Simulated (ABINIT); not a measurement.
# SnS2 (P-3m1): making up for missing bands

Aim: few bands, with and without a completion of the sum over empty states, for SnS2 (P-3m1).

Calculated with ABINIT 10.8.3; PBE and many-body steps on it, plane waves.

## Step 1: Set-up

Symmetry: P-3m1, No. 164, trigonal system. The conventional cell has a = 3.646 Å, b = 3.646 Å, c = 5.893 Å, α = 90.00°, β = 90.00°, γ = 120.00°. Nearest to Sn lie 6 S at 2.58 Å. Nearest to S lie 3 Sn at 2.58 Å. Farther neighbours and most contacts between anions are not listed.

 The runs that relaxed it are not among those shown.

## Step 2: Empty states on the mesh, 3×3×2 mesh, 239 bands

This step: ABINIT 10.8.3; DFT, PBE, plane waves, norm-conserving pseudopotentials.

The sums over transitions need many empty states on a uniform mesh; this step solves for them.

Input file run.abi:

```
acell 3*1.0 Angstrom
rprim 
  3.645599877581 0.000000028408 0.000000000000
  -1.822799963392 3.157182091815 0.000000000000
  0.000000000000 0.000000000000 5.893400000000
ntypat 2
znucl 50 16
natom 3
typat 1 2 2
xred 
  0.000000000000 0.000000000000 0.000000000000
  0.333333333333 0.666666666667 0.252321583226
  0.666666666667 0.333333333333 0.747678416774
pp_dirpath "pseudos"
pseudos "Sn.upf, S.upf"
ecut 38
ngkpt 3 3 2
nshiftk 1
shiftk 0 0 0
kptopt 1
chksymbreak 0
iscf -2
irdden 1
istwfk *1
nband 239
nbdbuf 20
tolwfr 1e-09
nstep 60
prtvol 0
indata_prefix "in"
outdata_prefix "out"
tmpdata_prefix "tmp"
```

Started as:

```
> OMP_NUM_THREADS=1 mpirun -n 4 abinit run.abi > log
```

Numbers of over 12 decimals in the logs are rounded to 6 here.

Output:

```text
.Version 10.8.3 of ABINIT. v10.8.2 released Aug 2026.

 Symmetries : space group P-3 m 1 (#164); Bravais hP (primitive hexag.)
[... echo of the input left out ...]
== DATASET  1 ==================================================================
-   mpi_nproc: 4, omp_nthreads: 1 (-1 if OMP is not activated)

--- !DatasetInfo
iteration_state: {dtset: 1, }
dimensions: {natom: 3, nkpt: 6, mband: 239, nsppol: 1, nspinor: 1, nspden: 1, mpw: 5179, }
cutoff_energies: {ecut:  38.0, pawecutdg:  -1.0, }
[...]
4.23822    4.24828    4.24828    4.26634    4.27920    4.29086    4.31114    4.31114
   4.31978    4.31978    4.33575    4.33656    4.34093    4.34093    4.35577    4.35578
   4.35772    4.37641    4.39124    4.39153    4.39574    4.39616    4.43335
 prteigrs : prtvol=0 or 1, do not print more k-points.

== END DATASET(S) ==============================================================
================================================================================

 -outvars: echo values of variables after computation  --------
            nband         239
             nkpt           6
          spgroup         164
 [... the other variables as echoed above ...]

 Calculation completed.
```

Wall time 2.8 min (4 MPI ranks of Intel Xeon Platinum 8259CL at 2.50GHz (Skylake/Cascade Lake), shared host); peak memory 0.46 GiB; 11 min of CPU time.

This step gave:

* gap: 1.875 eV
* k of the valence top: 0, 0, 0
* k of the conduction bottom: 0.3333, 0, 0.5
* least direct gap: 1.924 eV
* k points computed: 6
* lowest point of the top converged band, above the valence top: 109.1827 eV

On this mesh the gap is 1.875 eV.

The density comes from a self-consistent run that is not shown.

## Step 3: Screening, 3×3×2 mesh, 219 bands, screening to 190.5 eV

The RPA dielectric matrix is built and inverted for each q.

This step: RPA screening on PBE, plane waves, norm-conserving pseudopotentials.

Changes to run.abi since step 2:

```diff
@@ -21,10 +21,11 @@
 chksymbreak 0
-iscf -2
-irdden 1
 istwfk *1
-nband 239
-nbdbuf 20
-tolwfr 1e-09
-nstep 60
-prtvol 0
+occopt 1
+irdwfk 1
+optdriver 3
+nband 219
+ecuteps 7
+inclvkb 2
+awtr 1
+symchi 1
 indata_prefix "in"
```

Output:

```text
.Version 10.8.3 of ABINIT. v10.8.2 released Aug 2026.

 Symmetries : space group P-3 m 1 (#164); Bravais hP (primitive hexag.)
[... echo of the input left out ...]
== DATASET  1 ==================================================================
-   mpi_nproc: 4, omp_nthreads: 1 (-1 if OMP is not activated)

--- !DatasetInfo
iteration_state: {dtset: 1, }
dimensions: {natom: 3, nkpt: 6, mband: 219, nsppol: 1, nspinor: 1, nspden: 1, mpw: 5179, }
cutoff_energies: {ecut:  38.0, pawecutdg:  -1.0, }
electrons: {nelect:   3.40000000E+01, charge:   0.00000000E+00, occopt:   1.00000000E+00, tsmear:   1.00000000E-02, }

 SCREENING: Calculation of the susceptibility and dielectric matrices

 Based on a program developped by R.W. Godby, V. Olevano, G. Onida, and L. Reining.
 Incorporated in ABINIT by V. Olevano, G.-M. Rignanese, and M. Torrent.
.Using double precision arithmetic ; gwpc =  8

[... cell and pseudopotentials left out ...]
--------------------------------------------------------------------------------

 ==== K-mesh for the wavefunctions ====
 Number of points in the irreducible wedge :     6
[... list of points left out ...]
 Together with 12 symmetry operations and time-reversal symmetry
 yields    18 points in the full Brillouin Zone.

 ==== Q-mesh for the screening function ====
 Number of points in the irreducible wedge :     6
[... list of points left out ...]
 Together with 12 symmetry operations and time-reversal symmetry
 yields    18 points in the full Brillouin Zone.

 setmesh: FFT mesh size selected  =    24x   24x   45
          total number of points  =        25920

 vcoul_init : cutoff-mode = AUXILIARY_FUNCTION
 q-points for optical limit:   1
     1)      0.000010    0.000020    0.000030

- screening: taking advantage of time-reversal symmetry
- Maximum band index for partially occupied states nbvw = 17
- Remaining bands to be divided among processors   nbcw = 202
- Number of bands treated by each node ~50

 Number of electrons calculated from density =   34.0000; Expected =   34.0000
 average of density, n =  0.074276
 r_s =    1.4758
 omega_plasma =   26.2893 [eV]

 calculating chi0 at frequencies [eV] :
  1    0.000000E+00    0.000000E+00
  2    0.000000E+00    2.628933E+01

--------------------------------------------------------------------------------
  q-point number  1        q = ( 0.000000, 0.000000, 0.000000) [r.l.u.]
--------------------------------------------------------------------------------
[... chi0 elements left out ...]
 For q-point:  0.000010 0.000020 0.000030
  dielectric constant =  11.4009
  dielectric constant without local fields =  13.2739

  Average fulfillment of the sum rule on Im[epsilon] for q-point    1 :     77.83  [%]
[... wings left out ...]
  q-point number  2        q = ( 0.333333, 0.000000, 0.000000) [r.l.u.]
--------------------------------------------------------------------------------
[... chi0 elements left out ...]
  Average fulfillment of the sum rule on Im[epsilon] for q-point    2 :     81.22  [%]

 [... 4 further q-points ...]
```

It took 64 s on 4 MPI ranks; peak memory 1.2 GiB.

This step gave:

- ε∞ with local fields, on this mesh, along the program's q direction: 11.40
- the same without local fields: 13.27
- plasma frequency: 26.29 eV
- plane waves in the screening matrix: 391

Local fields lower ε∞ by 14 %. On a Γ-centred mesh this coarse the value itself is usually too large, while a short band sum pulls it down.

## Step 4: 219 bands

The self-energy is evaluated for the states that the input lists, and the levels follow from it, in one-shot runs by the linearised quasiparticle equation.

This step: G0W0 on PBE, plane waves, norm-conserving pseudopotentials.

Changes to run.abi since step 3:

```diff
@@ -24,8 +24,17 @@
 irdwfk 1
-optdriver 3
+optdriver 4
 nband 219
+gwcalctyp 0
+ecutsigx 38
+symsigma 1
+nkptgw 2
+kptgw 
+  0.0000000000 0.0000000000 0.0000000000
+  0.3333333333 0.0000000000 0.5000000000
+bdgw 
+  15 19
+  16 19
 ecuteps 7
-inclvkb 2
-awtr 1
-symchi 1
+irdscr 1
+ppmodel 1
 indata_prefix "in"
```

Output:

```text
.Version 10.8.3 of ABINIT. v10.8.2 released Aug 2026.

 Symmetries : space group P-3 m 1 (#164); Bravais hP (primitive hexag.)
[... echo of the input left out ...]
== DATASET  1 ==================================================================
-   mpi_nproc: 4, omp_nthreads: 1 (-1 if OMP is not activated)

--- !DatasetInfo
iteration_state: {dtset: 1, }
dimensions: {natom: 3, nkpt: 6, mband: 219, nsppol: 1, nspinor: 1, nspden: 1, mpw: 5179, }
cutoff_energies: {ecut:  38.0, pawecutdg:  -1.0, }
electrons: {nelect:   3.40000000E+01, charge:   0.00000000E+00, occopt:   1.00000000E+00, tsmear:   1.00000000E-02, }

 SIGMA: Calculation of the GW corrections

 Based on a program developped by R.W. Godby, V. Olevano, G. Onida, and L. Reining.
 Incorporated in ABINIT by V. Olevano, G.-M. Rignanese, and M. Torrent.
.Using double precision arithmetic ; gwpc =  8

[... cell and pseudopotentials left out ...]
--------------------------------------------------------------------------------

 ==== K-mesh for the wavefunctions ====
 Number of points in the irreducible wedge :     6
[... list of points left out ...]
 Together with 12 symmetry operations and time-reversal symmetry
 yields    18 points in the full Brillouin Zone.

 ==== Q-mesh for screening function ====
 Number of points in the irreducible wedge :     6
[... list of points left out ...]
 Together with 12 symmetry operations and time-reversal symmetry
 yields    18 points in the full Brillouin Zone.

 vcoul_init : cutoff-mode = AUXILIARY_FUNCTION
 q-points for optical limit:   1
     1)      0.000010    0.000020    0.000030
 setmesh: FFT mesh size selected  =    36x   36x   64
          total number of points  =        82944

 Number of electrons calculated from density =   34.0000; Expected =   34.0000
 average of density, n =  0.074276
 r_s =    1.4758
 omega_plasma =   26.2893 [eV]

 === KS Band Gaps ===
  >>>> For spin  1
   Minimum direct gap =   1.9244 [eV], located at k-point      :   0.0000  0.0000  0.0000
   Fundamental gap    =   1.8749 [eV], Top of valence bands at :   0.0000  0.0000  0.0000
                                       Bottom of conduction at :   0.3333  0.0000  0.5000
 SIGMA fundamental parameters:
 PLASMON POLE MODEL  1
 number of plane-waves for SigmaX                 5179
 number of plane-waves for SigmaC and W            391
 number of plane-waves for wavefunctions          5179
 number of bands                                   219
 number of independent spin polarizations            1
 number of spinorial components                      1
 number of k-points in IBZ                           6
 number of q-points in IBZ                           6
 number of symmetry operations                      12
 number of k-points in BZ                           18
 number of q-points in BZ                           18
 number of frequencies for dSigma/dE                 9
 frequency step for dSigma/dE [eV]                0.25
 number of omega for Sigma on real axis              0
 max omega for Sigma on real axis  [eV]           0.00
 zcut for avoiding poles [eV]                     0.10

 EPSILON^-1 parameters (SCR file):
 dimension of the eps^-1 matrix on file            391
 dimension of the eps^-1 matrix used               391
 number of plane-waves for wavefunctions          5179
 number of bands                                   219
 number of q-points in IBZ                           6
 number of frequencies                               2
 number of real frequencies                          1
 number of imag frequencies                          1

 matrix elements of self-energy operator (all in [eV])

 Perturbative Calculation

--- !SelfEnergy_ee
iteration_state: {dtset: 1, }
kpoint     : [   0.000,    0.000,    0.000, ]
spin       : 1
KS_gap     :    1.924
QP_gap     :    2.836
Delta_QP_KS:    0.912
data: !SigmaeeData |
     Band     E0 <VxcDFT>   SigX SigC(E0)      Z dSigC/dE  Sig(E)    E-E0       E
       15   4.423 -13.638 -16.286   1.923   0.768  -0.302 -14.195  -0.557   3.866
       16   4.423 -13.638 -16.286   1.923   0.768  -0.302 -14.195  -0.557   3.866
       17   4.746 -13.501 -16.066   1.800   0.771  -0.298 -14.091  -0.590   4.156
       18   6.671 -13.073  -8.876  -3.792   0.795  -0.258 -12.751   0.322   6.993
       19   8.466 -10.905  -6.205  -4.369   0.806  -0.240 -10.638   0.267   8.733

--- !SelfEnergy_ee
iteration_state: {dtset: 1, }
kpoint     : [   0.333,    0.000,    0.500, ]
spin       : 1
KS_gap     :    2.377
QP_gap     :    3.261
Delta_QP_KS:    0.884
data: !SigmaeeData |
     Band     E0 <VxcDFT>   SigX SigC(E0)      Z dSigC/dE  Sig(E)    E-E0       E
       16   3.696 -12.715 -15.586   2.044   0.771  -0.297 -13.352  -0.637   3.059
       17   4.244 -13.339 -16.038   1.942   0.768  -0.302 -13.921  -0.581   3.662
       18   6.621 -12.867  -8.978  -3.508   0.793  -0.261 -12.565   0.302   6.923
       19   9.731 -11.008  -6.284  -4.420   0.801  -0.248 -10.764   0.244   9.975

== END DATASET(S) ==============================================================
================================================================================

 -outvars: echo values of variables after computation  --------
           etotal      0.0000000000E+00
            nband         219
             nkpt           6
          spgroup         164
 [... the other variables as echoed above ...]

 Calculation completed.
```

It took 41 s on 4 MPI ranks; peak memory 1.2 GiB.

Numbers from this step:

```yaml
g0w0_gap_on_the_points_computed: 2.767 eV
starting_gap_on_the_mesh: 1.875 eV
k_of_the_valence_top: 0, 0, 0
k_of_the_conduction_bottom: 0.3333, 0, 0.5
z_at_the_valence_top: 0.771
z_at_the_conduction_bottom: 0.793
least_direct_g0w0_gap_on_the_computed_points: 2.837 eV
```

The gap on the mesh goes from 1.87 eV to 2.77 eV, a correction of +0.89 eV.

## Step 5: Screening, 3×3×2 mesh, 35 bands, screening to 190.5 eV

This step: RPA screening on PBE, plane waves, norm-conserving pseudopotentials.

Changes to run.abi since step 4:

```diff
@@ -24,17 +24,8 @@
 irdwfk 1
-optdriver 4
-nband 219
-gwcalctyp 0
-ecutsigx 38
-symsigma 1
-nkptgw 2
-kptgw 
-  0.0000000000 0.0000000000 0.0000000000
-  0.3333333333 0.0000000000 0.5000000000
-bdgw 
-  15 19
-  16 19
+optdriver 3
+nband 35
 ecuteps 7
-irdscr 1
-ppmodel 1
+inclvkb 2
+awtr 1
+symchi 1
 indata_prefix "in"
```

Output:

```text
.Version 10.8.3 of ABINIT. v10.8.2 released Aug 2026.

 Symmetries : space group P-3 m 1 (#164); Bravais hP (primitive hexag.)
[... echo of the input left out ...]
== DATASET  1 ==================================================================
-   mpi_nproc: 4, omp_nthreads: 1 (-1 if OMP is not activated)

--- !DatasetInfo
iteration_state: {dtset: 1, }
dimensions: {natom: 3, nkpt: 6, mband: 35, nsppol: 1, nspinor: 1, nspden: 1, mpw: 5179, }
cutoff_energies: {ecut:  38.0, pawecutdg:  -1.0, }
electrons: {nelect:   3.40000000E+01, charge:   0.00000000E+00, occopt:   1.00000000E+00, tsmear:   1.00000000E-02, }

 SCREENING: Calculation of the susceptibility and dielectric matrices

 Based on a program developped by R.W. Godby, V. Olevano, G. Onida, and L. Reining.
 Incorporated in ABINIT by V. Olevano, G.-M. Rignanese, and M. Torrent.
.Using double precision arithmetic ; gwpc =  8

[... cell and pseudopotentials left out ...]
--------------------------------------------------------------------------------

 ==== K-mesh for the wavefunctions ====
 Number of points in the irreducible wedge :     6
[... list of points left out ...]
 Together with 12 symmetry operations and time-reversal symmetry
 yields    18 points in the full Brillouin Zone.

 ==== Q-mesh for the screening function ====
 Number of points in the irreducible wedge :     6
[... list of points left out ...]
 Together with 12 symmetry operations and time-reversal symmetry
 yields    18 points in the full Brillouin Zone.

 setmesh: FFT mesh size selected  =    24x   24x   45
          total number of points  =        25920

 vcoul_init : cutoff-mode = AUXILIARY_FUNCTION
 q-points for optical limit:   1
     1)      0.000010    0.000020    0.000030

- screening: taking advantage of time-reversal symmetry
- Maximum band index for partially occupied states nbvw = 17
- Remaining bands to be divided among processors   nbcw = 18
- Number of bands treated by each node ~4

 Number of electrons calculated from density =   34.0000; Expected =   34.0000
 average of density, n =  0.074276
 r_s =    1.4758
 omega_plasma =   26.2893 [eV]

 calculating chi0 at frequencies [eV] :
  1    0.000000E+00    0.000000E+00
  2    0.000000E+00    2.628933E+01

--------------------------------------------------------------------------------
  q-point number  1        q = ( 0.000000, 0.000000, 0.000000) [r.l.u.]
--------------------------------------------------------------------------------
[... chi0 elements left out ...]
 For q-point:  0.000010 0.000020 0.000030
  dielectric constant =  11.1688
  dielectric constant without local fields =  13.1952

  Average fulfillment of the sum rule on Im[epsilon] for q-point    1 :     24.75  [%]
[... wings left out ...]
  q-point number  2        q = ( 0.333333, 0.000000, 0.000000) [r.l.u.]
--------------------------------------------------------------------------------
[... chi0 elements left out ...]
  Average fulfillment of the sum rule on Im[epsilon] for q-point    2 :     31.85  [%]

 [... 4 further q-points ...]
```

Wall time 11 s (4 MPI ranks); peak memory 0.58 GiB.

Numbers from this step:

```yaml
eps_infinity_with_local_fields_on_this_mesh_along_the_program_s_q_direction: 11.17
the_same_without_local_fields: 13.20
plasma_frequency: 26.29 eV
plane_waves_in_the_screening_matrix: 391
```

(Part 1 of 2 ends here.)

[Paths, hosts, dates, memory and timing lines, banners, echoed tables and standing remarks are left out of the program output.]

[Logs are printed without paths, hosts, clocks, repeated set-up lines and the standing remarks that a program may print on its own settings, such as how far it seeks lower states.]

[Runs of the session that timed out or met a known fault of the program may be left out.]

[Hosts, paths, dates, database ids (printed as entryN), source tags and the programs' standing remarks are cut or masked in the printed files.]

[G0W0 gaps are taken among the corrected bands and points alone; a level outside them can change the order at an edge.]

[Where the unnamed code stands beside ABINIT at settings called matched, ABINIT's density can come from a denser mesh and the files from another edition; pairs whose starting gaps differed by over 0.03 eV were left out, so agreement reads better than it is.]
